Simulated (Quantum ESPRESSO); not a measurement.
# Angle-resolved view of monolayer ScCl, part 6 of 12

Aim: the bands that angle-resolved photoemission would see on monolayer ScCl, and the vacuum level.

Quantum ESPRESSO 7.5; DFT, PBEsol, plane waves, ultrasoft GBRV pseudopotentials, scalar-relativistic.

So far, work function, upper face (eV): step 5 (planar potential and vacuum level) 4.49.

## 7. Bands by layer (continued)

A(k,E), middle over k along the path and E. Zero: Fermi level.

Values in eV⁻¹, 12 rows by 16 columns, each cell a mean:
```
1.80 1.01 0.85 1.39 1.23 0.90 0.70 0.80 1.10 1.64 2.06 1.32 0.56 0.94 1.47 1.85
0.98 1.34 1.62 1.85 2.13 2.53 2.93 2.74 2.30 1.49 0.81 0.67 0.62 0.63 0.93 0.95
0.12 0.13 0.17 0.39 0.78 0.85 0.65 0.78 0.84 0.80 0.61 0.57 0.56 0.54 0.21 0.12
1.87 1.53 1.36 1.10 0.72 0.63 0.61 0.61 0.66 0.87 1.24 1.32 1.41 1.48 1.66 1.90
0.58 0.84 0.84 0.45 0.13 0.08 0.07 0.08 0.10 0.21 0.66 0.90 0.87 0.83 0.73 0.54
0.04 0.05 0.10 0.44 0.68 0.68 0.67 0.67 0.69 0.64 0.26 0.07 0.05 0.05 0.04 0.04
0.02 0.02 0.02 0.03 0.03 0.05 0.07 0.06 0.04 0.03 0.02 0.02 0.02 0.02 0.02 0.02
0.01 0.01 0.01 0.02 0.04 0.09 0.13 0.12 0.06 0.04 0.02 0.02 0.02 0.01 0.01 0.01
0.10 0.10 0.09 0.07 0.10 0.08 0.03 0.05 0.10 0.06 0.06 0.09 0.11 0.11 0.11 0.10
0.10 0.11 0.17 0.26 0.27 0.21 0.16 0.17 0.25 0.28 0.21 0.12 0.09 0.08 0.08 0.10
0.03 0.04 0.03 0.02 0.03 0.12 0.19 0.16 0.06 0.02 0.04 0.06 0.05 0.05 0.05 0.03
0.00 0.00 0.01 0.01 0.01 0.01 0.01 0.01 0.01 0.01 0.01 0.01 0.01 0.01 0.01 0.00
```
Columns: k along the path (Å⁻¹) from 0 to 2.91; rows upwards: E (eV) from -7.7 to 3.24.

Peaks of A(k,E) at the labelled points: for each region the eleven nearest the zero at most, each over 6 % of that point's highest, and the highest may be left out; weight and spread sum the levels within three half widths or 0.3 eV, so near peaks share levels. Peaks of the spectral function, the first 40 of 71 rows:

```tsv
point	weight on	E (eV)	A (1/eV)	weight near the peak	rms spread of levels (eV)
K	total	-5.88	7.101	4	0.148
K	total	-5.6	7.129	4	0.148
K	total	-4.92	6.328	2	0.02
K	total	-0.38	3.713	1	0
K	total	-0.04	6.661	2	0
K	total	2.28	7.028	3	0.109
K	total	2.5	4.49	3	0.109
K	total	3.06	6.885	2	0
K	total	3.36	3.94	1	0
K	top	-5.88	3.477	1.964	0.148
K	top	-5.6	3.5	1.964	0.148
K	top	-4.92	2.956	0.934	0.02
K	top	-0.36	0.329	0.085	0
K	top	-0.04	0.663	0.198	0
K	top	2.28	1.833	0.718	0.1
K	top	2.48	0.925	0.718	0.1
K	top	3.06	1.55	0.453	0
K	top	3.36	0.793	0.195	0
K	middle	-4.92	0.416	0.133	0.02
K	middle	-0.38	3.056	0.831	0
K	middle	-0.04	5.335	1.603	0
K	middle	2.28	3.363	1.563	0.114
K	middle	2.5	2.658	1.563	0.114
K	middle	3.06	3.785	1.094	0
K	middle	3.36	2.354	0.61	0
Γ	total	-6.04	3.492	1	0
Γ	total	-5.72	3.517	1	0
Γ	total	-3.82	12.47	4	0.015
Γ	total	-1.92	3.247	1	0
Γ	total	0.08	3.262	1	0
Γ	total	1.52	8.467	3	0.046
Γ	total	2.06	7.509	4	0.137
Γ	total	2.32	7.303	4	0.137
Γ	total	3.32	3.31	1	0
Γ	top	-6.04	1.377	0.39	0
Γ	top	-5.72	1.542	0.443	0
Γ	top	-3.82	6.026	1.935	0.015
Γ	top	-1.92	0.49	0.147	0
Γ	top	0.08	0.678	0.207	0
Γ	top	1.54	1.698	0.615	0.047
```

States with weight above 0.08 nearest the zero at K of the zone, within the window kept, -6.5 to 3.4 eV (levels that the program groups as degenerate share a row):

```tsv
E (eV)	weight, total	weight, top	weight, middle
-5.88	2.00	0.98	0.04
-5.59	2.00	0.98	0.03
-4.93	1.00	0.46	0.07
-4.89	1.00	0.47	0.06
-0.38	1.00	0.09	0.83
-0.04	2.00	0.20	1.60
2.27	2.00	0.54	0.93
2.51	1.00	0.18	0.64
3.05	2.00	0.45	1.09
```

States with weight above 0.08 nearest the zero at Γ of the zone, within the window kept, -6.5 to 3.4 eV (levels that the program groups as degenerate share a row):

```tsv
E (eV)	weight, total	weight, top	weight, middle
-5.72	1.00	0.44	0.11
-3.84	2.00	0.96	0.07
-3.81	2.00	0.97	0.06
-1.92	1.00	0.15	0.71
0.07	1.00	0.21	0.59
1.51	2.00	0.37	1.26
1.60	1.00	0.24	0.51
2.06	2.00	0.39	1.23
2.33	2.00	0.54	0.92
3.31	1.00	0.30	0.39
```

States with weight above 0.08 nearest the zero at M of the zone, within the window kept, -6.5 to 3.4 eV (levels that the program groups as degenerate share a row):

```tsv
E (eV)	weight, total	weight, top	weight, middle
-6.45	1.00	0.49	0.02
-5.02	1.00	0.46	0.08
-5.00	1.00	0.47	0.07
-4.38	1.00	0.49	0.02
-4.36	1.00	0.49	0.01
-0.56	1.00	0.12	0.77
-0.21	1.00	0.12	0.76
-0.15	1.00	0.16	0.69
0.99	1.00	0.24	0.51
2.18	1.00	0.19	0.62
```

## 8. Before relaxation: self-consistent run

The unrelaxed cell shows how much of the result comes from relaxation.

Input file scf.in:

```
&control
  calculation = 'scf'
  prefix = 'pes'
  outdir = './tmp'
  pseudo_dir = './pp'
  tprnfor = .true.
/
&system
  ibrav = 0
  nat = 4
  ntyp = 2
  ecutwfc = 40.0
  ecutrho = 200.0
  occupations = 'smearing'
  nbnd = 26
  smearing = 'fd'
  degauss = 0.00147
/
&electrons
  conv_thr = 2.4e-08
  mixing_beta = 0.3
  electron_maxstep = 120
  mixing_mode = 'local-TF'
/
ATOMIC_SPECIES
Cl 35.4500 cl_pbesol_v1.4.uspp.F.UPF
Sc 44.9559 sc_pbesol_v1.uspp.F.UPF
CELL_PARAMETERS angstrom
 3.473000000 0.000000000 0.000000000
 -1.736500000 3.007706227 0.000000000
 0.000000000 0.000000000 20.801412000
ATOMIC_POSITIONS crystal
Cl 0.333333333 0.666666667 0.639447553
Sc 0.000000000 0.000000000 0.560393032
Sc 0.666666667 0.333333333 0.439606968
Cl 0.333333333 0.666666667 0.360552447
K_POINTS automatic
12 12 1 0 0 0
```

Started as:

```sh
$ OMP_NUM_THREADS=1 mpirun -n 4 pw.x -nk 4 -in scf.in > scf.out
```

Output:

```text
[banner, memory and clock lines left out]
Program PWSCF v.7.5 starts

          URL

     Message from routine setup:
     using ibrav=0 with symmetry is DISCOURAGED, use correct ibrav instead

     G-vector sticks info

     bravais-lattice index     =            0
     lattice parameter (alat)  =       6.5630  a.u.
     unit-cell volume          =    1466.3229 (a.u.)^3
     number of atoms/cell      =            4
     number of atomic types    =            2
     number of electrons       =        36.00
     number of Kohn-Sham states=           26
     kinetic-energy cutoff     =      40.0000  Ry
     charge density cutoff     =     200.0000  Ry
     scf convergence threshold =      2.4E-08
     mixing beta               =       0.3000
     number of iterations used =            8  local-TF  mixing
     Exchange-correlation= SLA  PW   PSX  PSC
                           (   1   4  10   8   0   0   0)

     celldm(1)=   6.563019  celldm(2)=   0.000000  celldm(3)=   0.000000
     celldm(4)=   0.000000  celldm(5)=   0.000000  celldm(6)=   0.000000

     crystal axes: (cart. coord. in units of alat)
               a(1) = (   1.000000   0.000000   0.000000 )
               a(2) = (  -0.500000   0.866025   0.000000 )
               a(3) = (   0.000000   0.000000   5.989465 )

     reciprocal axes: (cart. coord. in units 2 pi/alat)
               b(1) = (  1.000000  0.577350 -0.000000 )
               b(2) = (  0.000000  1.154701  0.000000 )
               b(3) = (  0.000000 -0.000000  0.166960 )

     PseudoPot. # 1 for Cl read from file:
     ./pp/cl_pbesol_v1.4.uspp.F.UPF
     Pseudo is Ultrasoft + core correction, Zval =  7.0
     Generated by new atomic code, or converted to UPF format
     Using radial grid of  909 points,  6 beta functions with:
                l(1) =   0
                l(2) =   0
                l(3) =   1
                l(4) =   1
                l(5) =   2
                l(6) =   2
     Q(r) pseudized with  8 coefficients,  rinner =    1.300   1.300   1.300
                                                       1.300   1.300

     PseudoPot. # 2 for Sc read from file:
     ./pp/sc_pbesol_v1.uspp.F.UPF
     Pseudo is Ultrasoft + core correction, Zval = 11.0
     Generated by new atomic code, or converted to UPF format
     Using radial grid of  849 points,  6 beta functions with:
                l(1) =   0
                l(2) =   0
                l(3) =   1
                l(4) =   1
                l(5) =   2
                l(6) =   2
     Q(r) pseudized with  6 coefficients,  rinner =    1.200   1.200   1.200
                                                       1.200   1.200

     atomic species   valence    mass     pseudopotential
     Cl                7.00    35.45000     Cl( 1.00)
     Sc               11.00    44.95590     Sc( 1.00)

     12 Sym. Ops., with inversion, found ( 6 have fractional translation)

   Cartesian axes

     site n.     atom                  positions (alat units)
         1        Cl     tau(   1) = (  -0.0000000   0.5773503   3.8299487  )
         2        Sc     tau(   2) = (   0.0000000   0.0000000   3.3564545  )
         3        Sc     tau(   3) = (   0.5000000   0.2886751   2.6330106  )
         4        Cl     tau(   4) = (  -0.0000000   0.5773503   2.1595163  )

     number of k points=    19  Fermi-Dirac smearing, width (Ry)=  0.0015
                       cart. coord. in units 2pi/alat
        k(    1) = (   0.0000000   0.0000000   0.0000000), wk =   0.0138889
        k(    2) = (   0.0000000   0.0962250   0.0000000), wk =   0.0833333
        k(    3) = (   0.0000000   0.1924501   0.0000000), wk =   0.0833333
        k(    4) = (   0.0000000   0.2886751   0.0000000), wk =   0.0833333
        k(    5) = (   0.0000000   0.3849002   0.0000000), wk =   0.0833333
        k(    6) = (   0.0000000   0.4811252   0.0000000), wk =   0.0833333
        k(    7) = (   0.0000000  -0.5773503   0.0000000), wk =   0.0416667
        k(    8) = (   0.0833333   0.1443376   0.0000000), wk =   0.0833333
        k(    9) = (   0.0833333   0.2405626   0.0000000), wk =   0.1666667
        k(   10) = (   0.0833333   0.3367877   0.0000000), wk =   0.1666667
        k(   11) = (   0.0833333   0.4330127   0.0000000), wk =   0.1666667
        k(   12) = (   0.0833333   0.5292377   0.0000000), wk =   0.1666667
        k(   13) = (   0.1666667   0.2886751   0.0000000), wk =   0.0833333
        k(   14) = (   0.1666667   0.3849002   0.0000000), wk =   0.1666667
        k(   15) = (   0.1666667   0.4811252   0.0000000), wk =   0.1666667
        k(   16) = (   0.1666667   0.5773503   0.0000000), wk =   0.0833333
        k(   17) = (   0.2500000   0.4330127   0.0000000), wk =   0.0833333
        k(   18) = (   0.2500000   0.5292377   0.0000000), wk =   0.1666667
        k(   19) = (   0.3333333   0.5773503   0.0000000), wk =   0.0277778

     Dense  grid:    70095 G-vectors     FFT dimensions: (  30,  30, 180)

     Smooth grid:    50109 G-vectors     FFT dimensions: (  27,  27, 160)

     Check: negative core charge=   -0.000002

     Initial potential from superposition of free atoms

     starting charge      35.9955, renormalised to      36.0000

     negative rho (up, down):  3.110E-02 0.000E+00
     Starting wfcs are   34 randomized atomic wfcs

     per-process dynamical memory:    58.1 Mb

     Self-consistent Calculation

     iteration #  1     ecut=    40.00 Ry     beta= 0.30
     Davidson diagonalization with overlap
     ethr =  1.00E-02,  avg # of iterations =  2.0

     Threshold (ethr) on eigenvalues was too large:
     Diagonalizing with lowered threshold

     Davidson diagonalization with overlap
     ethr =  3.43E-04,  avg # of iterations =  3.4

     negative rho (up, down):  3.060E-02 0.000E+00

     total energy              =    -255.34024933 Ry
     estimated scf accuracy    <       0.16575864 Ry

     iteration #  2     ecut=    40.00 Ry     beta= 0.30
     Davidson diagonalization with overlap
     ethr =  4.60E-04,  avg # of iterations =  1.0

     negative rho (up, down):  3.075E-02 0.000E+00

     total energy              =    -255.29376063 Ry
     estimated scf accuracy    <       0.12854271 Ry

     iteration #  3     ecut=    40.00 Ry     beta= 0.30
     Davidson diagonalization with overlap
     ethr =  3.57E-04,  avg # of iterations =  3.3

     negative rho (up, down):  3.014E-02 0.000E+00

     total energy              =    -255.31261685 Ry
     estimated scf accuracy    <       0.02218216 Ry

     iteration #  4     ecut=    40.00 Ry     beta= 0.30
     Davidson diagonalization with overlap
[...]
estimated scf accuracy    <       0.00268954 Ry

     iteration #  6     ecut=    40.00 Ry     beta= 0.30
     Davidson diagonalization with overlap
     ethr =  7.47E-06,  avg # of iterations =  3.9

     negative rho (up, down):  3.058E-02 0.000E+00

     total energy              =    -255.31197475 Ry
     estimated scf accuracy    <       0.00230811 Ry

     iteration #  7     ecut=    40.00 Ry     beta= 0.30
     Davidson diagonalization with overlap
     ethr =  6.41E-06,  avg # of iterations =  2.0

     negative rho (up, down):  3.021E-02 0.000E+00

     total energy              =    -255.31189990 Ry
     estimated scf accuracy    <       0.00115427 Ry

     iteration #  8     ecut=    40.00 Ry     beta= 0.30
     Davidson diagonalization with overlap
     ethr =  3.21E-06,  avg # of iterations =  2.5

     negative rho (up, down):  3.426E-02 0.000E+00

     total energy              =    -255.31192593 Ry
     estimated scf accuracy    <       0.00064627 Ry

     iteration #  9     ecut=    40.00 Ry     beta= 0.30
     Davidson diagonalization with overlap
     ethr =  1.80E-06,  avg # of iterations =  3.8

     negative rho (up, down):  3.343E-02 0.000E+00

     total energy              =    -255.31197861 Ry
     estimated scf accuracy    <       0.00009969 Ry

     iteration # 10     ecut=    40.00 Ry     beta= 0.30
     Davidson diagonalization with overlap
     ethr =  2.77E-07,  avg # of iterations =  2.9

     negative rho (up, down):  3.162E-02 0.000E+00

     total energy              =    -255.31200005 Ry
     estimated scf accuracy    <       0.00009160 Ry

     iteration # 11     ecut=    40.00 Ry     beta= 0.30
     Davidson diagonalization with overlap
     ethr =  2.54E-07,  avg # of iterations =  2.2

     negative rho (up, down):  3.134E-02 0.000E+00

     total energy              =    -255.31201867 Ry
     estimated scf accuracy    <       0.00001210 Ry

     iteration # 12     ecut=    40.00 Ry     beta= 0.30
     Davidson diagonalization with overlap
     ethr =  3.36E-08,  avg # of iterations =  3.1

     negative rho (up, down):  3.083E-02 0.000E+00

     total energy              =    -255.31202083 Ry
     estimated scf accuracy    <       0.00000700 Ry

     iteration # 13     ecut=    40.00 Ry     beta= 0.30
     Davidson diagonalization with overlap
     ethr =  1.94E-08,  avg # of iterations =  2.7

     negative rho (up, down):  3.077E-02 0.000E+00

     total energy              =    -255.31202205 Ry
     estimated scf accuracy    <       0.00000047 Ry

     iteration # 14     ecut=    40.00 Ry     beta= 0.30
     Davidson diagonalization with overlap
     ethr =  1.31E-09,  avg # of iterations =  4.9

     negative rho (up, down):  3.077E-02 0.000E+00

     total energy              =    -255.31202230 Ry
     estimated scf accuracy    <       0.00000003 Ry

     iteration # 15     ecut=    40.00 Ry     beta= 0.30
     Davidson diagonalization with overlap
     ethr =  9.07E-11,  avg # of iterations =  3.7

     negative rho (up, down):  3.079E-02 0.000E+00

     End of self-consistent calculation

          k = 0.0000 0.0000 0.0000 (  6355 PWs)   bands (ev):

   -49.0011 -48.9666 -27.8136 -27.6382 -27.6382 -27.6176 -27.5999 -27.5999
   -16.2346 -16.2206  -5.3188  -4.9904  -3.1952  -3.1952  -3.1671  -3.1671
    -1.4542   0.5253   1.9182   1.9182   2.0823   2.4051   2.4051   2.7249
     2.7249   3.6463

          k = 0.0000 0.0962 0.0000 (  6335 PWs)   bands (ev):

   -48.9993 -48.9658 -27.8085 -27.6618 -27.6420 -27.6132 -27.6059 -27.6018
   -16.2022 -16.1897  -5.2480  -4.9416  -3.4211  -3.4034  -3.2321  -3.2035
    -1.3626   0.5347   1.7604   1.9380   2.1300   2.3913   2.4647   2.7074
     2.8005   3.5759

          k = 0.0000 0.1925 0.0000 (  6307 PWs)   bands (ev):

   -48.9942 -48.9638 -27.7955 -27.7041 -27.6521 -27.6464 -27.6073 -27.5983
   -16.1121 -16.1036  -5.0562  -4.8113  -3.9918  -3.9218  -3.3304  -3.3027
    -1.1889   0.5284   1.4221   2.0247   2.1074   2.4629   2.6350   2.7815
     2.9846   3.6360

          k = 0.0000 0.2887 0.0000 (  6279 PWs)   bands (ev):

   -48.9870 -48.9613 -27.7831 -27.7529 -27.6841 -27.6655 -27.6151 -27.5985
   -15.9858 -15.9814  -4.8097  -4.6652  -4.6218  -4.5187  -3.4598  -3.4358
    -0.9832   0.4844   1.0532   1.9269   2.1836   2.7374   2.8997   3.0095
     3.2112   3.8665

          k = 0.0000 0.3849 0.0000 (  6250 PWs)   bands (ev):

   -48.9792 -48.9594 -27.7985 -27.7915 -27.6960 -27.6786 -27.6232 -27.6057
   -15.8557 -15.8527  -5.1865  -5.1208  -4.5561  -4.4635  -3.5850  -3.5646
    -0.6983   0.4167   0.7356   1.7321   2.3517   3.1459   3.2183   3.3576
     3.4507   3.9549

          k = 0.0000 0.4811 0.0000 (  6248 PWs)   bands (ev):

   -48.9728 -48.9587 -27.8307 -27.8149 -27.6881 -27.6811 -27.6292 -27.6181
[...]
3.7320   4.0142

          k = 0.0000-0.5774 0.0000 (  6230 PWs)   bands (ev):

[...]
3.9322   4.0353

          k = 0.0833 0.1443 0.0000 (  6313 PWs)   bands (ev):

[...]
2.9153   3.6482

          k = 0.0833 0.2406 0.0000 (  6266 PWs)   bands (ev):

[...]
3.1431   3.7256

          k = 0.0833 0.3368 0.0000 (  6270 PWs)   bands (ev):

[...]
3.4471   3.8356

          k = 0.0833 0.4330 0.0000 (  6252 PWs)   bands (ev):

[...]
3.7207   3.9659

          k = 0.0833 0.5292 0.0000 (  6244 PWs)   bands (ev):

[...]
3.8698   4.0516

          k = 0.1667 0.2887 0.0000 (  6281 PWs)   bands (ev):

[...]
3.4492   3.7421

          k = 0.1667 0.3849 0.0000 (  6262 PWs)   bands (ev):

[...]
3.7453   3.9002

          k = 0.1667 0.4811 0.0000 (  6245 PWs)   bands (ev):

[...]
3.8527   4.0848

          k = 0.1667 0.5774 0.0000 (  6238 PWs)   bands (ev):

[...]
3.7960   4.1550

          k = 0.2500 0.4330 0.0000 (  6273 PWs)   bands (ev):

[...]
-15.7213 -15.7210  -5.2644  -5.2370  -4.3536  -4.3409  -4.3249  -4.2535
    -0.2468   0.4762   0.5141   2.4197   2.4933   2.6465   3.0860   3.8309
     3.8363   4.1080

          k = 0.2500 0.5292 0.0000 (  6257 PWs)   bands (ev):

   -48.9656 -48.9597 -27.8094 -27.7904 -27.7571 -27.7025 -27.6428 -27.6208
   -15.6714 -15.6706  -5.2789  -5.2738  -4.5709  -4.5492  -4.2853  -4.2464
     0.0305   0.3909   0.4680   2.3920   2.5649   2.9704   3.3179   3.6327
     3.7070   4.2960

          k = 0.3333 0.5774 0.0000 (  6276 PWs)   bands (ev):

   -48.9620 -48.9620 -27.7959 -27.7787 -27.7787 -27.7209 -27.6309 -27.6309
   -15.6534 -15.6521  -5.0953  -5.0953  -4.8594  -4.8594  -4.2659  -4.2263
     0.1247   0.4268   0.4268   2.6404   2.6404   2.9085   3.3967   3.3967
     3.5715   4.4258

     the Fermi energy is     0.4826 ev

!    total energy              =    -255.31202234 Ry
     estimated scf accuracy    <       0.00000002 Ry
     smearing contrib. (-TS)   =      -0.00140184 Ry
     internal energy E=F+TS    =    -255.31062050 Ry

     The total energy is F=E-TS. E is the sum of the following terms:
     one-electron contribution =   -1284.52424562 Ry
     hartree contribution      =     642.43810615 Ry
     xc contribution           =     -45.10468860 Ry
     ewald contribution        =     431.88020756 Ry

     convergence has been achieved in  15 iterations

     negative rho (up, down):  3.079E-02 0.000E+00

     Forces acting on atoms (cartesian axes, Ry/au):

     atom    1 type  1   force =     0.00000000    0.00000000   -0.01544541
     atom    2 type  2   force =     0.00000000   -0.00000000    0.01652051
     atom    3 type  2   force =     0.00000000    0.00000000   -0.01652051
     atom    4 type  1   force =     0.00000000    0.00000000    0.01544541

     Total force =     0.031984     Total SCF correction =     0.000545

     XML data file, charge density, pseudopotentials, collected wavefunctions

                                        0.00s GPU  (     308 calls)
```

Wall time 24 s (4 MPI ranks of Intel Xeon 6975P-C (Granite Rapids), shared host); 96 s of CPU time.

Numbers from this step:

| Property | Result |
| --- | --- |
| free energy | -3473.6970 eV |
| Fermi energy | 0.4826 eV |

## 9. Before relaxation: planar potential

pp.x writes the bare plus Hartree potential and average.x takes its planar mean, whose flat part in the vacuum is the vacuum level.

Input file pp.in:

```
&inputpp
  prefix = 'pes'
  outdir = './tmp'
  filplot = 'v.dat'
  plot_num = 11
/
```

Input file average.in:

```
1
v.dat
1.0
400
3
3.779
```

Started as:

```sh
$ OMP_NUM_THREADS=1 pp.x -in pp.in > pp.out
$ OMP_NUM_THREADS=1 average.x < average.in > average.out
```

Output:

```text
[banner, memory and clock lines left out]
Program POST-PROC v.7.5 starts

          URL

     ./tmp/pes.save/

     IMPORTANT: XC functional enforced from input :
     Exchange-correlation= PBESOL
                           (   1   4  10   8   0   0   0)
     Any further DFT definition will be discarded
     Please, verify this is what you really want

     G-vector sticks info

     Check: negative core charge=   -0.000002

     negative rho (up, down):  3.079E-02 0.000E+00

     Calling punch_plot, plot_num =  11
     Writing data to file  v.dat
     Message from routine chdens:
     namelist plot not found or invalid, exiting
```

Elapsed: 3.3 s, on 1 MPI rank.

Numbers from this step:

```
work function, upper face : 4.665 eV
work function, lower face : 4.665 eV
```

The planar mean, electrostatic potential oscillates, so the rows of the table below give means over windows of 1 Å about each position, cut where the curve ends. Its maxima inside the range that stand out by 2 % of the span (Å: eV): 8.2: -3.63, 10.4: 1.23, 12.6: -3.63. Its minima: 7.5: -13.5, 9.1: -11.4, 11.7: -11.4, 13.3: -13.5.

From the Fermi level. Table of planar mean, electrostatic potential by z; means over each step:

```tsv
z (Å)	planar mean, electrostatic potential (eV)
0	4.66
1	4.66
2	4.66
3	4.66
4	4.66
5	4.65
6	4.27
7	-4.20
8	-7.37
9	-9.43
10	-1.86
11	-3.99
12	-8.41
13	-8.98
14	-0.986
15	4.46
16	4.66
17	4.66
18	4.66
19	4.66
20	4.66
```

(Continued in part 7 of 12.)

[Logs are printed without paths, hosts, clocks, repeated set-up lines and the standing remarks that a program may print on its own settings, such as how far it seeks lower states.]

[Hosts, paths, dates, database ids (printed as entryN), source tags and the programs' standing remarks are cut or masked in the printed files.]

[Maps of the electrostatic potential energy from the unnamed code leave out the sawtooth potential of an applied field or a dipole correction, so their vacuum need not be flat; work functions include it.]
